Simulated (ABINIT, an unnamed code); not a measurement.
# Ca2Pb (Fm-3m): changed settings of a GW run in ABINIT, part 2 of 2

A base run on Ca2Pb (Fm-3m), then changed inputs.

ABINIT 10.8.3.22 (patched build); LDA and many-body steps on it, plane waves. Known limits of the many-body steps: not at the basis limit; exchange with frozen shells missing; mesh may overstate the screening; no spin-orbit coupling; coarse k mesh.

So far. Step 2 (Screening, 2×2×2 mesh, 89 bands, screening to 114.3 eV): Local fields lower ε∞ by 23 %. On a Γ-centred mesh this coarse the value itself is usually too large, while a short band sum pulls it down. Step 3 (Base): The gap on the mesh goes from 0.67 eV to 1.21 eV, a correction of +0.54 eV.

**5. Point off the mesh**

Level of this step: G0W0 on LDA, plane waves, norm-conserving pseudopotentials (ABINIT).

Input file run.abi:

```
acell 3*1.0 Angstrom
rprim 
  0.000000000000 3.801573480000 3.801573480000
  3.801573480000 0.000000000000 3.801573480000
  3.801573480000 3.801573480000 0.000000000000
ntypat 2
znucl 20 82
natom 3
typat 1 1 2
xred 
  0.750000000000 0.750000000000 0.750000000000
  0.250000000000 0.250000000000 0.250000000000
  0.000000000000 0.000000000000 0.000000000000
pp_dirpath "pseudos"
pseudos "Ca.upf, Pb.upf"
ecut 30
ngkpt 2 2 2
nshiftk 1
shiftk 0 0 0
kptopt 1
chksymbreak 0
istwfk *1
occopt 1
irdwfk 1
optdriver 4
nband 89
gwcalctyp 0
ecutsigx 30
symsigma 1
nkptgw 1
kptgw 
  0.137 0.291 0
bdgw 
  17 18
ecuteps 4.2
irdscr 1
ppmodel 1
indata_prefix "in"
outdata_prefix "out"
tmpdata_prefix "tmp"
```

Command:

```console
$ abinit run.abi > log
```

Log:

```text
.Version 10.8.3.22 of ABINIT. v10.8.2 released Aug 2026.

 Symmetries : space group Fm -3 m (#225); Bravais cF (face-center cubic)
================================================================================
 Values of the parameters that define the memory need of the present run
     intxc =       0    ionmov =       0      iscf =       7    lmnmax =       6
     lnmax =       6     mgfft =      54  mpssoang =       3    mqgrid =    3001
     natom =       3  nloc_mem =       1    nspden =       1   nspinor =       1
    nsppol =       1      nsym =      48    n1xccc =    2501    ntypat =       2
    occopt =       1   xclevel =       1
-    mband =          89        mffmem =           1         mkmem =           3
       mpw =        5817          nfft =      157464          nkpt =           3
================================================================================
  Rough estimation (10% accuracy) of disk space for files :
================================================================================

--------------------------------------------------------------------------------
------------- Echo of variables that govern the present computation ------------
--------------------------------------------------------------------------------
 -outvars: echo values of preprocessed input variables --------
            acell      1.8897261259E+00  1.8897261259E+00  1.8897261259E+00 Bohr

             bdgw          17      18
      chksymbreak           0
             ecut      3.00000000E+01 Hartree
          ecuteps      4.20000000E+00 Hartree
         ecutsigx      3.00000000E+01 Hartree
          ecutwfn      3.00000000E+01 Hartree
-          fftalg         112
           irdscr           1
           irdwfk           1

              ixc       -1012
[...]
R(2)=  7.1839327  0.0000000  7.1839327  G(2)=  0.0695998 -0.0695998  0.0695998
 R(3)=  7.1839327  7.1839327  0.0000000  G(3)=  0.0695998  0.0695998 -0.0695998
 Unit cell volume ucvol=  7.4150958E+02 bohr^3
 Angles (23,13,12)=  6.00000000E+01  6.00000000E+01  6.00000000E+01 degrees

--- Pseudopotential description ------------------------------------------------
- Ca Generated using ONCVPSP code by D. R. Hamann
- 20.00000  10.00000  180309                  znucl, zion, pspdat
12 -1012 2 -1 1724                            pspcod,pspxc,lmax,lloc,mmax
     nproj     2     2     2
  pspatm : epsatm=   12.51424511
         --- l  ekb(1:nproj) -->
[...]
pspatm: atomic psp has been read  and splines computed

- Pb Generated using ONCVPSP code by D. R. Hamann
- 82.00000  14.00000  180309                  znucl, zion, pspdat
12 -1012 2 -1 1638                            pspcod,pspxc,lmax,lloc,mmax
     nproj     2     2     2
  pspatm : epsatm=   44.14136491
         --- l  ekb(1:nproj) -->
[...]
1    4.271695    0.573698
             2   -3.250355   -0.847110
 pspatm: atomic psp has been read  and splines computed

   2.35177507E+03                                ecore*ucvol(ha*bohr**3)
--------------------------------------------------------------------------------

 ==== K-mesh for the wavefunctions ====
 Number of points in the irreducible wedge :     3
 Reduced coordinates and weights :

     1)     0.00000000E+00  0.00000000E+00  0.00000000E+00       0.12500
     2)     5.00000000E-01  0.00000000E+00  0.00000000E+00       0.50000
     3)     5.00000000E-01  5.00000000E-01  0.00000000E+00       0.37500

 Together with 48 symmetry operations and time-reversal symmetry
 yields     8 points in the full Brillouin Zone.

--- !ERROR
message: |
    k-point [ 1.3700E-01,  2.9100E-01,  0.0000E+00]  not in the list of k points treated in the preparatory SCF run.
     Change kptgw, or shiftk of previous run.

--- from the log ---
k-point [ 1.3700E-01,  2.9100E-01,  0.0000E+00]  not in the list of k points treated in the preparatory SCF run.
     Change kptgw, or shiftk of previous run.
```

The run stopped with an error.

The program's words: k-point [ 1.3700E-01,  2.9100E-01,  0.0000E+00]  not in the list of k points treated in the preparatory SCF run. Change kptgw, or shiftk of previous run.

The fault put into this input: point off the mesh.

**6. Side by side**

```
          run   mesh  bands  screening cutoff (eV)  DFT gap (eV)  gap on the mesh (eV)  direct (eV)  ε∞ used
         base  2×2×2     89                  114.3         0.672                 1.210        1.473    56.90
scissors in G  2×2×2     89                  114.3         0.672                 1.270        1.526    56.90
```

**7. What came out**

```yaml
base: 1.210 eV
scissors_in_g: 1.270 eV
known_limits: not at the basis limit; exchange with frozen shells missing; mesh may overstate the screening; no spin-orbit coupling; coarse k mesh
```

**Reading.** Scissors in G: +0.060 eV against base (keys changed: mbpt_sciss). Bands and cutoff are finite, so the gap is not at the basis limit. The miss can reach some tenths of an eV and take either sign; the mesh is an error of its own. The 2×2×2 mesh is coarse for this cell, which bears on the long-range parts of exchange and screening. Where an edge is built on 6p states of lead, bismuth or thallium, scalar-relativistic gaps usually stand too wide, by a few tenths to over one eV. The norm-conserving file of at least one element keeps a d shell over frozen s and p shells of the same row. Exchange with those shells is missing from the self-energy, an error of 0.3 to 0.9 eV in cases checked, whose sign depends on which edge lies on those atoms. For the LDA start: The RPA ε∞ on this mesh reaches over 25; with a narrow direct gap a coarse mesh can overstate it, and the correction is then too small. The many-body steps are scalar-relativistic: spin-orbit coupling is not in them.

[Paths, hosts, dates, memory and timing lines, banners, echoed tables and standing remarks are left out of the program output.]

[Logs are printed without paths, hosts, clocks, repeated set-up lines and the standing remarks that a program may print on its own settings, such as how far it seeks lower states.]

[Runs of the session that timed out or met a known fault of the program may be left out.]

[Hosts, paths, dates, database ids (printed as entryN), source tags and the programs' standing remarks are cut or masked in the printed files.]

[G0W0 gaps are taken among the corrected bands and points alone; a level outside them can change the order at an edge.]

[Where the unnamed code stands beside ABINIT at settings called matched, ABINIT's density can come from a denser mesh and the files from another edition; pairs whose starting gaps differed by over 0.03 eV were left out, so agreement reads better than it is.]
